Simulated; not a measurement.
# LiVCuO4: parallel and opposed starts

Does LiVCuO4 prefer parallel or opposed moments?

Calculated with an electronic-structure code; PBE with U = 6 eV on Cu d and U = 3.2 eV on V d; plane-wave spin-polarised DFT, collinear, default PAW files, self-consistent single point.

The experiments to compare with:

For LiCuVO4, orthorhombic (flux-grown single crystal, helical phase), “Anisotropic spin fluctuations in the quasi one-dimensional frustrated magnet LiCuVO4” (2013, arxiv:1307.2346) gives, by analysis of 7Li NMR line shape: moment (Cu ordered moment in helical state, H along a, 4 T) 0.25 μB [estimated from NMR line shape with an assumed helical structure and hyperfine couplings …].

This is a report of a sequence of runs, with most program output left out.

**1. The structure**

It takes space group Imma (No. 74, orthorhombic). Conventional cell: a = 5.662 Å, b = 5.809 Å, c = 8.758 Å, α = 90.00°, β = 90.00°, γ = 90.00°. Li has 6 O at 2.11 to 2.18 Å nearest. Nearest to V lie 4 O at 1.67 to 1.80 Å. Nearest to Cu lie 6 O at 1.97 to 2.41 Å. Nearest to O lie 1 V at 1.67 Å and 2 Li at 2.11 Å and 1 Cu at 2.41 Å. Nearest to O lie 1 V at 1.80 Å and 2 Cu at 1.97 Å and 1 Li at 2.18 Å. Farther neighbours and most contacts between anions are not listed.

**2. Run 1 (ferro ++++)**

The density is converged from the given moments; the state reached depends on that start.

All moments start parallel, the simplest order.

Contents of input.yaml:

```yaml
crystal:
  lattice:
    - [-2.831, 2.9045, 4.379]
    - [2.831, -2.9045, 4.379]
    - [2.831, 2.9045, -4.379]
  atoms:
    - { symbol: Li, position: [0.0, 0.0, 0.5] }
    - { symbol: Li, position: [0.0, 0.5, 0.0] }
    - { symbol: V, position: [0.636, 0.386, 0.25], spin: 2.0 }
    - { symbol: V, position: [0.364, 0.614, 0.75], spin: 2.0 }
    - { symbol: Cu, position: [0.0, 0.0, 0.0], spin: 1.0 }
    - { symbol: Cu, position: [0.5, 0.0, 0.5], spin: 1.0 }
    - { symbol: O, position: [0.2912, 0.2748, 0.0164] }
    - { symbol: O, position: [0.7584, 0.2748, 0.4836] }
    - { symbol: O, position: [0.7088, 0.7252, 0.9836] }
    - { symbol: O, position: [0.2416, 0.7252, 0.5164] }
    - { symbol: O, position: [0.2493, 0.2345, 0.4852] }
    - { symbol: O, position: [0.2493, 0.7641, 0.0148] }
    - { symbol: O, position: [0.7507, 0.2359, 0.9852] }
    - { symbol: O, position: [0.7507, 0.7655, 0.5148] }
magnetization:
  spin_polarized: true
kpoints:
  mp_grid: { grid: [6, 6, 6] }
hamiltonian:
  xc: pbe
  hubbard:
    sites: [{ species: Cu, l: d, u_eff: 6.0 }, { species: V, l: d, u_eff: 3.2 }]
scf:
  occupations: { method: fermi_dirac, width: 0.1 }
checkpoint:
  write: ground.run
  compress: false
  write_wavefunctions: false
  write_every: 100000
```

On the command line:

```console
$ dft run input.yaml --threads 4 --pin off --max-ram 15360MiB --backend cpu --events-out ev --progress --plain --runs-dir out
```

The job ended after 41 s (4 threads of Arm Neoverse V1, shared host; peak memory 1.2 GiB; 2.4 min of CPU time).

Site moment by atom:

```
atom  site moment (μB)
 Li1             0.000
 Li2             0.000
  V3             0.019
  V4             0.019
 Cu5             0.675
 Cu6             0.675
  O7             0.013
  O8             0.013
  O9             0.013
 O10             0.013
 O11             0.111
 O12             0.111
 O13             0.111
 O14             0.111
```

The run ends ferromagnetic, with moments up to 0.675 μB; some typed moments fell under 0.15 μB.

**3. Start 2: antiferro +−+−**

Opposed moments come next; the k mesh has the same density, so that energies compare.

The shells start from the occupation matrices of the lowest run so far, in the hope that the orders share one orbital state.

Contents of input.yaml:

```yaml
crystal:
  lattice:
    - [-2.831, 2.9045, 4.379]
    - [2.831, -2.9045, 4.379]
    - [2.831, 2.9045, -4.379]
  atoms:
    - { symbol: Li, position: [0.0, 0.0, 0.5] }
    - { symbol: Li, position: [0.0, 0.5, 0.0] }
    - { symbol: V, position: [0.636, 0.386, 0.25], spin: 2.0 }
    - { symbol: V, position: [0.364, 0.614, 0.75], spin: -2.0 }
    - { symbol: Cu, position: [0.0, 0.0, 0.0], spin: 1.0 }
    - { symbol: Cu, position: [0.5, 0.0, 0.5], spin: -1.0 }
    - { symbol: O, position: [0.2912, 0.2748, 0.0164] }
    - { symbol: O, position: [0.7584, 0.2748, 0.4836] }
    - { symbol: O, position: [0.7088, 0.7252, 0.9836] }
    - { symbol: O, position: [0.2416, 0.7252, 0.5164] }
    - { symbol: O, position: [0.2493, 0.2345, 0.4852] }
    - { symbol: O, position: [0.2493, 0.7641, 0.0148] }
    - { symbol: O, position: [0.7507, 0.2359, 0.9852] }
    - { symbol: O, position: [0.7507, 0.7655, 0.5148] }
magnetization:
  spin_polarized: true
kpoints:
  mp_grid: { grid: [6, 6, 6] }
hamiltonian:
  xc: pbe
  hubbard:
    occupation_matrices:
      a2_more:
        matrix:
          - [0.2994, 0.0, 0.0, 0.0224, 0.0]
          - [0.0, 0.3254, 0.0, 0.0, 0.0]
          - [0.0, 0.0, 0.3643, 0.0, 0.0]
          - [0.0224, 0.0, 0.0, 0.3496, 0.0]
          - [0.0, 0.0, 0.0, 0.0, 0.2963]
      a2_less:
        matrix:
          - [0.2992, 0.0, 0.0, 0.0183, 0.0]
          - [0.0, 0.3084, 0.0, 0.0, 0.0]
          - [0.0, 0.0, 0.3601, 0.0, 0.0]
          - [0.0183, 0.0, 0.0, 0.3535, 0.0]
          - [0.0, 0.0, 0.0, 0.0, 0.2852]
      a3_more:
        matrix:
          - [0.2994, 0.0, 0.0, 0.0224, 0.0]
          - [0.0, 0.3254, 0.0, 0.0, 0.0]
          - [0.0, 0.0, 0.3643, 0.0, 0.0]
          - [0.0224, 0.0, 0.0, 0.3496, 0.0]
          - [0.0, 0.0, 0.0, 0.0, 0.2963]
      a3_less:
        matrix:
          - [0.2992, 0.0, 0.0, 0.0183, 0.0]
          - [0.0, 0.3084, 0.0, 0.0, 0.0]
          - [0.0, 0.0, 0.3601, 0.0, 0.0]
          - [0.0183, 0.0, 0.0, 0.3535, 0.0]
          - [0.0, 0.0, 0.0, 0.0, 0.2852]
      a4_more:
        matrix:
          - [0.9883, 0.0, -0.0003, -0.0013, 0.0]
          - [0.0, 0.9974, 0.0, 0.0, -0.0005]
          - [-0.0003, 0.0, 0.9968, -0.0001, 0.0]
          - [-0.0013, 0.0, -0.0001, 0.9966, 0.0]
          - [0.0, -0.0005, 0.0, 0.0, 0.988]
      a4_less:
        matrix:
          - [0.987, 0.0, -0.0004, -0.0015, 0.0]
          - [0.0, 0.9962, 0.0, 0.0, 0.0261]
          - [-0.0004, 0.0, 0.9967, -0.0001, 0.0]
          - [-0.0015, 0.0, -0.0001, 0.9966, 0.0]
          - [0.0, 0.0261, 0.0, 0.0, 0.3543]
      a5_more:
        matrix:
          - [0.9883, 0.0, 0.0003, -0.0013, 0.0]
          - [0.0, 0.9974, 0.0, 0.0, 0.0005]
          - [0.0003, 0.0, 0.9968, 0.0001, 0.0]
          - [-0.0013, 0.0, 0.0001, 0.9966, 0.0]
          - [0.0, 0.0005, 0.0, 0.0, 0.988]
      a5_less:
        matrix:
          - [0.987, 0.0, 0.0004, -0.0015, 0.0]
          - [0.0, 0.9962, 0.0, 0.0, -0.0261]
          - [0.0004, 0.0, 0.9967, 0.0001, 0.0]
          - [-0.0015, 0.0, 0.0001, 0.9966, 0.0]
          - [0.0, -0.0261, 0.0, 0.0, 0.3543]
    sites:
      - { site: 2, l: d, u_eff: 3.2, starting_ns: [{ spin: up, occupation_matrix: a2_more }, { spin: down, occupation_matrix: a2_less }] }
      - { site: 3, l: d, u_eff: 3.2, starting_ns: [{ spin: up, occupation_matrix: a3_less }, { spin: down, occupation_matrix: a3_more }] }
      - { site: 4, l: d, u_eff: 6.0, starting_ns: [{ spin: up, occupation_matrix: a4_more }, { spin: down, occupation_matrix: a4_less }] }
      - { site: 5, l: d, u_eff: 6.0, starting_ns: [{ spin: up, occupation_matrix: a5_less }, { spin: down, occupation_matrix: a5_more }] }
scf:
  occupations: { method: fermi_dirac, width: 0.1 }
  lower_state_search: "off"
checkpoint:
  write: ground.run
  compress: false
  write_wavefunctions: false
  write_every: 100000
```

Run time: 85 s. Hardware: 4 threads; peak memory 1.5 GiB.

Site moment by atom:

| atom | site moment (μB) |
| --- | --- |
| Li1 | 0.000 |
| Li2 | 0.000 |
| V3 | 0.000 |
| V4 | 0.000 |
| Cu5 | 0.676 |
| Cu6 | -0.676 |
| O7 | -0.010 |
| O8 | 0.010 |
| O9 | -0.010 |
| O10 | 0.010 |
| O11 | 0.000 |
| O12 | 0.000 |
| O13 | 0.000 |
| O14 | 0.000 |

The run ends antiferromagnetic, with moments up to 0.676 μB; some typed moments fell under 0.15 μB, 0.498 meV an atom above the first run in free energy.

**4. Run 3 (ferri ++−−)**

A self-consistent run from these starting moments shows which magnetic state they lead to.

To compare like with like, the orbital state of the lowest run so far is carried over.

input.yaml: that of step 3 with these lines changed.

```diff
@@ -9,4 +9,4 @@
     - { symbol: V, position: [0.636, 0.386, 0.25], spin: 2.0 }
-    - { symbol: V, position: [0.364, 0.614, 0.75], spin: -2.0 }
-    - { symbol: Cu, position: [0.0, 0.0, 0.0], spin: 1.0 }
+    - { symbol: V, position: [0.364, 0.614, 0.75], spin: 2.0 }
+    - { symbol: Cu, position: [0.0, 0.0, 0.0], spin: -1.0 }
     - { symbol: Cu, position: [0.5, 0.0, 0.5], spin: -1.0 }
@@ -86,4 +86,4 @@
       - { site: 2, l: d, u_eff: 3.2, starting_ns: [{ spin: up, occupation_matrix: a2_more }, { spin: down, occupation_matrix: a2_less }] }
-      - { site: 3, l: d, u_eff: 3.2, starting_ns: [{ spin: up, occupation_matrix: a3_less }, { spin: down, occupation_matrix: a3_more }] }
-      - { site: 4, l: d, u_eff: 6.0, starting_ns: [{ spin: up, occupation_matrix: a4_more }, { spin: down, occupation_matrix: a4_less }] }
+      - { site: 3, l: d, u_eff: 3.2, starting_ns: [{ spin: up, occupation_matrix: a3_more }, { spin: down, occupation_matrix: a3_less }] }
+      - { site: 4, l: d, u_eff: 6.0, starting_ns: [{ spin: up, occupation_matrix: a4_less }, { spin: down, occupation_matrix: a4_more }] }
       - { site: 5, l: d, u_eff: 6.0, starting_ns: [{ spin: up, occupation_matrix: a5_less }, { spin: down, occupation_matrix: a5_more }] }
```

It took 28 s on 4 threads; peak memory 1.2 GiB; 1.9 min of CPU time.

Site moment by atom:

| atom | site moment (μB) |
| --- | --- |
| Li1 | 0.000 |
| Li2 | 0.000 |
| V3 | -0.019 |
| V4 | -0.019 |
| Cu5 | -0.675 |
| Cu6 | -0.675 |
| O7 | -0.013 |
| O8 | -0.013 |
| O9 | -0.013 |
| O10 | -0.013 |
| O11 | -0.111 |
| O12 | -0.111 |
| O13 | -0.111 |
| O14 | -0.111 |

The run ends ferromagnetic, with moments up to 0.675 μB; some typed moments fell under 0.15 μB.

**5. Start 4: ferri +++−**

To compare like with like, the orbital state of the lowest run so far is carried over.

input.yaml: that of step 4 with these lines changed.

```diff
@@ -10,3 +10,3 @@
     - { symbol: V, position: [0.364, 0.614, 0.75], spin: 2.0 }
-    - { symbol: Cu, position: [0.0, 0.0, 0.0], spin: -1.0 }
+    - { symbol: Cu, position: [0.0, 0.0, 0.0], spin: 1.0 }
     - { symbol: Cu, position: [0.5, 0.0, 0.5], spin: -1.0 }
@@ -87,3 +87,3 @@
       - { site: 3, l: d, u_eff: 3.2, starting_ns: [{ spin: up, occupation_matrix: a3_more }, { spin: down, occupation_matrix: a3_less }] }
-      - { site: 4, l: d, u_eff: 6.0, starting_ns: [{ spin: up, occupation_matrix: a4_less }, { spin: down, occupation_matrix: a4_more }] }
+      - { site: 4, l: d, u_eff: 6.0, starting_ns: [{ spin: up, occupation_matrix: a4_more }, { spin: down, occupation_matrix: a4_less }] }
       - { site: 5, l: d, u_eff: 6.0, starting_ns: [{ spin: up, occupation_matrix: a5_less }, { spin: down, occupation_matrix: a5_more }] }
```

Run time: 47 s. Hardware: 4 threads; peak memory 1.5 GiB.

The run ends antiferromagnetic, with moments up to 0.676 μB; some typed moments fell under 0.15 μB, 0.498 meV an atom above the first run in free energy.

**6. Start 5: ferri +−++**

The shells start from the occupation matrices of the lowest run so far, in the hope that the orders share one orbital state.

input.yaml: that of step 5 with these lines changed.

```diff
@@ -9,5 +9,5 @@
     - { symbol: V, position: [0.636, 0.386, 0.25], spin: 2.0 }
-    - { symbol: V, position: [0.364, 0.614, 0.75], spin: 2.0 }
+    - { symbol: V, position: [0.364, 0.614, 0.75], spin: -2.0 }
     - { symbol: Cu, position: [0.0, 0.0, 0.0], spin: 1.0 }
-    - { symbol: Cu, position: [0.5, 0.0, 0.5], spin: -1.0 }
+    - { symbol: Cu, position: [0.5, 0.0, 0.5], spin: 1.0 }
     - { symbol: O, position: [0.2912, 0.2748, 0.0164] }
@@ -86,5 +86,5 @@
       - { site: 2, l: d, u_eff: 3.2, starting_ns: [{ spin: up, occupation_matrix: a2_more }, { spin: down, occupation_matrix: a2_less }] }
-      - { site: 3, l: d, u_eff: 3.2, starting_ns: [{ spin: up, occupation_matrix: a3_more }, { spin: down, occupation_matrix: a3_less }] }
+      - { site: 3, l: d, u_eff: 3.2, starting_ns: [{ spin: up, occupation_matrix: a3_less }, { spin: down, occupation_matrix: a3_more }] }
       - { site: 4, l: d, u_eff: 6.0, starting_ns: [{ spin: up, occupation_matrix: a4_more }, { spin: down, occupation_matrix: a4_less }] }
-      - { site: 5, l: d, u_eff: 6.0, starting_ns: [{ spin: up, occupation_matrix: a5_less }, { spin: down, occupation_matrix: a5_more }] }
+      - { site: 5, l: d, u_eff: 6.0, starting_ns: [{ spin: up, occupation_matrix: a5_more }, { spin: down, occupation_matrix: a5_less }] }
 scf:
```

Run time: 58 s. Hardware: 4 threads; peak memory 1.2 GiB; 3.8 min of CPU time.

The run ends ferromagnetic, with moments up to 0.675 μB; some typed moments fell under 0.15 μB.

**7. Start 6: ferro ++++**

An open shell under U can end in several orbital states, so this order is run again from the occupation matrices of the lowest run so far.

input.yaml: that of step 6 with these lines changed.

```diff
@@ -9,3 +9,3 @@
     - { symbol: V, position: [0.636, 0.386, 0.25], spin: 2.0 }
-    - { symbol: V, position: [0.364, 0.614, 0.75], spin: -2.0 }
+    - { symbol: V, position: [0.364, 0.614, 0.75], spin: 2.0 }
     - { symbol: Cu, position: [0.0, 0.0, 0.0], spin: 1.0 }
@@ -86,3 +86,3 @@
       - { site: 2, l: d, u_eff: 3.2, starting_ns: [{ spin: up, occupation_matrix: a2_more }, { spin: down, occupation_matrix: a2_less }] }
-      - { site: 3, l: d, u_eff: 3.2, starting_ns: [{ spin: up, occupation_matrix: a3_less }, { spin: down, occupation_matrix: a3_more }] }
+      - { site: 3, l: d, u_eff: 3.2, starting_ns: [{ spin: up, occupation_matrix: a3_more }, { spin: down, occupation_matrix: a3_less }] }
       - { site: 4, l: d, u_eff: 6.0, starting_ns: [{ spin: up, occupation_matrix: a4_more }, { spin: down, occupation_matrix: a4_less }] }
```

It took 29 s on 4 threads; peak memory 1.2 GiB; 1.9 min of CPU time.

The run ends ferromagnetic, with moments up to 0.675 μB; some typed moments fell under 0.15 μB.

It ends on the same state as the earlier run of this order.

**8. Start 7: ferri ++−−**

The same order again, its shells started from the orbital state of the lowest run.

input.yaml: that of step 7 with these lines changed.

```diff
@@ -10,4 +10,4 @@
     - { symbol: V, position: [0.364, 0.614, 0.75], spin: 2.0 }
-    - { symbol: Cu, position: [0.0, 0.0, 0.0], spin: 1.0 }
-    - { symbol: Cu, position: [0.5, 0.0, 0.5], spin: 1.0 }
+    - { symbol: Cu, position: [0.0, 0.0, 0.0], spin: -1.0 }
+    - { symbol: Cu, position: [0.5, 0.0, 0.5], spin: -1.0 }
     - { symbol: O, position: [0.2912, 0.2748, 0.0164] }
@@ -87,4 +87,4 @@
       - { site: 3, l: d, u_eff: 3.2, starting_ns: [{ spin: up, occupation_matrix: a3_more }, { spin: down, occupation_matrix: a3_less }] }
-      - { site: 4, l: d, u_eff: 6.0, starting_ns: [{ spin: up, occupation_matrix: a4_more }, { spin: down, occupation_matrix: a4_less }] }
-      - { site: 5, l: d, u_eff: 6.0, starting_ns: [{ spin: up, occupation_matrix: a5_more }, { spin: down, occupation_matrix: a5_less }] }
+      - { site: 4, l: d, u_eff: 6.0, starting_ns: [{ spin: up, occupation_matrix: a4_less }, { spin: down, occupation_matrix: a4_more }] }
+      - { site: 5, l: d, u_eff: 6.0, starting_ns: [{ spin: up, occupation_matrix: a5_less }, { spin: down, occupation_matrix: a5_more }] }
 scf:
```

Elapsed: 29 s, on 4 threads; peak memory 1.2 GiB; 1.9 min of CPU time.

The run ends ferromagnetic, with moments up to 0.675 μB; some typed moments fell under 0.15 μB.

It ends on the same state as the earlier run of this order.

**9. Start 8: ferri +++−**

An open shell under U can end in several orbital states, so this order is run again from the occupation matrices of the lowest run so far.

input.yaml: that of step 8 with these lines changed.

```diff
@@ -10,3 +10,3 @@
     - { symbol: V, position: [0.364, 0.614, 0.75], spin: 2.0 }
-    - { symbol: Cu, position: [0.0, 0.0, 0.0], spin: -1.0 }
+    - { symbol: Cu, position: [0.0, 0.0, 0.0], spin: 1.0 }
     - { symbol: Cu, position: [0.5, 0.0, 0.5], spin: -1.0 }
@@ -87,3 +87,3 @@
       - { site: 3, l: d, u_eff: 3.2, starting_ns: [{ spin: up, occupation_matrix: a3_more }, { spin: down, occupation_matrix: a3_less }] }
-      - { site: 4, l: d, u_eff: 6.0, starting_ns: [{ spin: up, occupation_matrix: a4_less }, { spin: down, occupation_matrix: a4_more }] }
+      - { site: 4, l: d, u_eff: 6.0, starting_ns: [{ spin: up, occupation_matrix: a4_more }, { spin: down, occupation_matrix: a4_less }] }
       - { site: 5, l: d, u_eff: 6.0, starting_ns: [{ spin: up, occupation_matrix: a5_less }, { spin: down, occupation_matrix: a5_more }] }
```

Wall time 47 s (4 threads); peak memory 1.5 GiB.

The run ends antiferromagnetic, with moments up to 0.676 μB; some typed moments fell under 0.15 μB, 0.498 meV an atom above the first run in free energy.

It ends on the same state as the earlier run of this order.

(Continued in part 2 of 2.)

[Logs and program files are shortened in this print: banners, set-up blocks, solver, clock and traceback lines can be left out without a mark of their own.]

[Logs are printed without paths, hosts, clocks, repeated set-up lines and the standing remarks that a program may print on its own settings, such as how far it seeks lower states.]

[Hosts, paths, dates, database ids (printed as entryN), source tags and the programs' standing remarks are cut or masked in the printed files.]

[Where a cell is said to come from a database of computed structures, the database is the Materials Project.]
